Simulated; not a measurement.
# CdSe: convergence and level of theory in optics, part 2 of 2

Settings are changed, step by step, from a base run on CdSe.

DFT, PBE, plane-wave PAW, default files, scalar-relativistic, independent-particle optical response without local fields.

So far, electronic dielectric constant ε∞, mean over x, y and z (by symmetry where fewer were run): step 2 (spectrum) 8.31.

In doubt: masses and optical values from hybrid runs of this build are listed as unsure, which bears on optical spectra.

### Step 6. Functional r2SCAN

r2SCAN is a meta-GGA; through the kinetic-energy density it tends to open gaps somewhat over a GGA.

This step: DFT, r2SCAN, plane-wave PAW, default files, scalar-relativistic, independent-particle optical response without local fields.

File input.yaml:

```yaml
crystal:
  lattice:
    - [0.0, 3.0702711986, 3.0702711986]
    - [3.0702711986, 0.0, 3.0702711986]
    - [3.0702711986, 3.0702711986, 0.0]
  atoms:
    - { symbol: Cd, position: [0.0, 0.0, 0.0] }
    - { symbol: Se, position: [0.25, 0.25, 0.25] }
kpoints:
  mp_grid: { grid: [6, 6, 6] }
scf:
  occupations: { method: fixed }
hamiltonian:
  xc: r2scan
  pseudopotentials: { kind: paw }
output:
  optics:
    e_range: [0, 20]
    de: 0.05
    sigma: 0.1
    nscf_kmesh: { grid: [8, 8, 8] }
    bands: { spectra_wanted_up_to: 20 }
```

The run is started by

```sh
$ dft run input.yaml --threads 4 --pin off --max-ram 8192MiB --backend cpu --events-out ev --progress --plain --runs-dir out
```

Numbers of over 12 decimals in the logs are rounded to 6 here.

Log:

```text
[...]
Crystal: 2 atoms, lattice volume = 57.884 Å³
Basis set: ecut = 500 eV, 1459 PW (Γ), exchange–correlation on 128×128×128 points (64 copies of the dense FFT grid, shifted against one another)
Bands: 22, of which v1, the nominal top of the filled ones, is band 18 counted from 1 (17 counted from 0)
[...]
k-points: 16 of 216 (time reversal used)
[...]
SCF 1 converged in 9 iterations: F = -13747.833173 eV  dr2 = 5.39e-14
[...]
SCF converged after 9 iterations
Free energy (F): -13747.833173 eV
[...]
Fermi energy:    6.774689 eV
[...]
(head of the table of spectra)
# eps_inf(xx yy zz) = 6.711200 6.711200 6.711200
# eps_inf_bands = all
# eps_inf_summed_bands(xx yy zz) = 6.631441 6.631441 6.631441
# eps_inf_completed(xx yy zz) = 6.711200 6.711200 6.711200
# k_sum = mesh_cells
# eps2_relative_error = 0.0019
# eps_inf_relative_error = 0.0037
# f_sum_n_eff(xx yy zz) = 15.573225 15.573225 15.573225 of n_electrons = 36.000000
# f_sum_n_eff_momentum_only(xx yy zz) = 10.141185 10.141185 10.141185
# n_bands = 46
# n_bands_set_by = photon_energy
# valid_up_to_ev = 32.615651
# evaluated_top_ev = 141.200000
# all_electron_strengths = true
# band_completion = completed
# lanczos_steps = 7
# wanted_up_to_ev = 20.000000
# change_inside_cells = 0.0006 (estimated)
```

It took 19 s on 4 threads of Arm Neoverse V1, shared host; peak memory 0.86 GiB; 74 s of CPU time.

Read-outs, printed or worked out from the files:

- electronic dielectric constant ε∞, mean over x, y and z (by symmetry where fewer were run): 6.711
- absorption onset, first axis (α over 10⁴ cm⁻¹, or the direct gap if that lies higher): 1.081 eV
- main peak of Im epsilon, first axis: 5.528 eV
- centre of weight of the strongest loss peak in the window: 15.42 eV
- photocurrent from vertical transitions in a film 500 nm thick on a perfect mirror (two passes), AM1.5G, no front reflection, all carriers collected: 43.89 mA/cm²
- least direct gap on the mesh: 1.030 eV
- spectra valid up to: 32.62 eV
- program's estimate of the k-sum error in Im epsilon: 0.19 %
- electrons in the f-sum: 15.57

The Im ε has structure finer than the step of the table below, so its rows give means over 1 eV, whole bins alone (the curve runs from 0 to 20 eV). Peaks (eV: height): base run 3.1: 7.59, 5.2: 12.4, 6.7: 8.84; functional r2SCAN 3.6: 6.48, 5.5: 11.8, 7.0: 7.99, 7.6: 8.09.

The runs together. The Im ε by photon energy; means over each step:

```
photon energy (eV)  base run  functional r2SCAN
                 1      1.61              0.479
                 2      2.46               1.67
                 3      5.52               2.88
                 4      5.43               5.57
                 5      8.39               5.92
                 6      6.34               7.98
                 7      7.41               6.21
                 8      3.69               5.66
                 9      1.74               2.33
                10      1.43               1.46
                11      1.39               1.35
                12     0.839               1.17
                13     0.756              0.741
                14     0.935              0.737
                15     0.643              0.894
                16     0.530              0.604
                17     0.556              0.516
                18     0.326              0.517
                19     0.434              0.316
```

ε∞ goes from 8.31 to 6.71, the least direct gap goes from 0.548 to 1.03 eV, the onset goes from 0.631 to 1.08 eV and the main peak goes from 5.14 to 5.53 eV, at 1.6 times the base run's time.

### Step 7. Static response with local fields, r2SCAN

A static field by perturbation theory: the induced potential is included, and the Born charges come with it.

This step: DFT, r2SCAN, plane-wave PAW, default files, scalar-relativistic, static field response by perturbation theory with local fields.

input.yaml, the sections that differ from step 6:

```yaml
dielectric: {}
# crystal, kpoints, scf, hamiltonian: as in step 6
# output: removed
```

Log:

```text
[...]
Crystal: 2 atoms, lattice volume = 57.884 Å³
Basis set: ecut = 500 eV, 1459 PW (Γ), exchange–correlation on 128×128×128 points (64 copies of the dense FFT grid, shifted against one another)
Bands: 22, of which v1, the nominal top of the filled ones, is band 18 counted from 1 (17 counted from 0)
[...]
k-points: 46 of 216 (irreducible under 4 space group operations, time reversal used)
[...]
SCF 1 converged in 8 iterations: F = -13747.833173 eV  dr2 = 1.09e-11
[...]
DFPT response loops at Γ: preconditioner auto → none (the input reference at scf.mixing.eps_inf says where Resta's filter doesn't serve); β = 0.50; Broyden in place of MSR1
[...]
Bands: 19, of which v1, the nominal top of the filled ones, is band 18 counted from 1 (17 counted from 0)
k-points: 60
[...]
SCF 1 converged in 4 iterations: F = -13747.831227 eV  dr2 = 1.29e-8
[...]
SCF converged after 8 iterations
Free energy (F): -13747.833173 eV
[...]
Fermi energy:    6.774686 eV
[...]
ε∞ (high-frequency dielectric tensor):
[...]
solved inside a basis spanned on kpoints, on 8×8×8 k-points transformed towards the longest dipole: ε∞ is read to err by 2.0e-2, Z* by 2.2e-2 e (field_mesh: kpoints solves on kpoints); Z* is corrected for what the basis lacks
```

Elapsed: 38 s, on 4 threads; peak memory 0.94 GiB.

Numbers from this step:

- electronic dielectric constant ε∞, mean over x, y and z (by symmetry where fewer were run): 6.571

ε∞ with local fields:

```
6.57 0.00 0.00
0.00 6.57 0.00
0.00 0.00 6.57
```

Diagonal elements. Born, by row:

```
atom  Z*xx (e)  Z*yy (e)  Z*zz (e)
 Cd1     2.265     2.265     2.265
 Se2    -2.265    -2.265    -2.265
```

The ε∞ with local fields is isotropic, 6.57.

### Step 8. Cost and result

Missteps, static runs and runs along another axis are left out of this table.

Times are for 4 threads of Arm Neoverse V1, shared host. Results by setting:

```
no.                                                        run  electronic dielectric constant ε∞, mean over x, y and z (by symmetry where fewer were run)  least direct gap on the mesh (eV)     time  memory (GiB)
  1                                                   spectrum                                                                                       8.307                             0.5485     12 s          0.73
  2  base functional on a coarse mesh, 6×6×6 (k not converged)                                                                                       21.38                             0.5451      2 s          0.32
  3                             hybrid HSE06 (k not converged)                                                                                       6.339                              1.482  6.4 min           1.4
  4                                             functional LDA                                                                                       9.919                             0.2705     23 s          0.68
  5                                          functional r2SCAN                                                                                       6.711                              1.030     19 s          0.86
```

### Step 9. Outcome

| Property | Result |
| --- | --- |
| electronic dielectric constant ε∞, mean over x, y and z (by symmetry where fewer were run) (independent particles) | 8.31 |
| absorption onset, first axis (α over 10⁴ cm⁻¹, or the direct gap if that lies higher) | 0.631 eV |
| main peak of Im epsilon, first axis | 5.14 eV |
| centre of weight of the strongest loss peak in the window, first axis | 14.8 eV |
| photocurrent from vertical transitions in a film 500 nm thick on a perfect mirror (two passes), AM1.5G, no front reflection, all carriers collected | 61.0 mA/cm² |
| electronic dielectric constant ε∞, mean over x, y and z (by symmetry where fewer were run) (static response with local fields, r2SCAN) | 6.57 |

**Reading.** ε∞ moves most in “hybrid HSE06, against base functional on a coarse mesh, 6×6×6” (-70 %), “functional LDA” (+19 %) and “functional r2SCAN” (-19 %). The absorption coefficient passes 10⁴ cm⁻¹ at 0.63 eV, in the infrared, so it absorbs across the visible. Across the runs of step 8 the electronic dielectric constant ε∞, mean over x, y and z (by symmetry where fewer were run) runs from 6.34 (hybrid HSE06 (k not converged)) to 21.4 (base functional on a coarse mesh, 6×6×6 (k not converged)), while the wall time spans a factor of 196. In the base spectrum excitons and phonon-assisted transitions are missing, and so are local fields; PBE gaps are as a rule too small, which pulls the onset down and ε∞ up. In the base run ε includes the program's bounded estimate of what the bands above those summed add.

[Logs are printed without paths, hosts, clocks, repeated set-up lines and the standing remarks that a program may print on its own settings, such as how far it seeks lower states.]

[Hosts, paths, dates, database ids (printed as entryN), source tags and the programs' standing remarks are cut or masked in the printed files.]
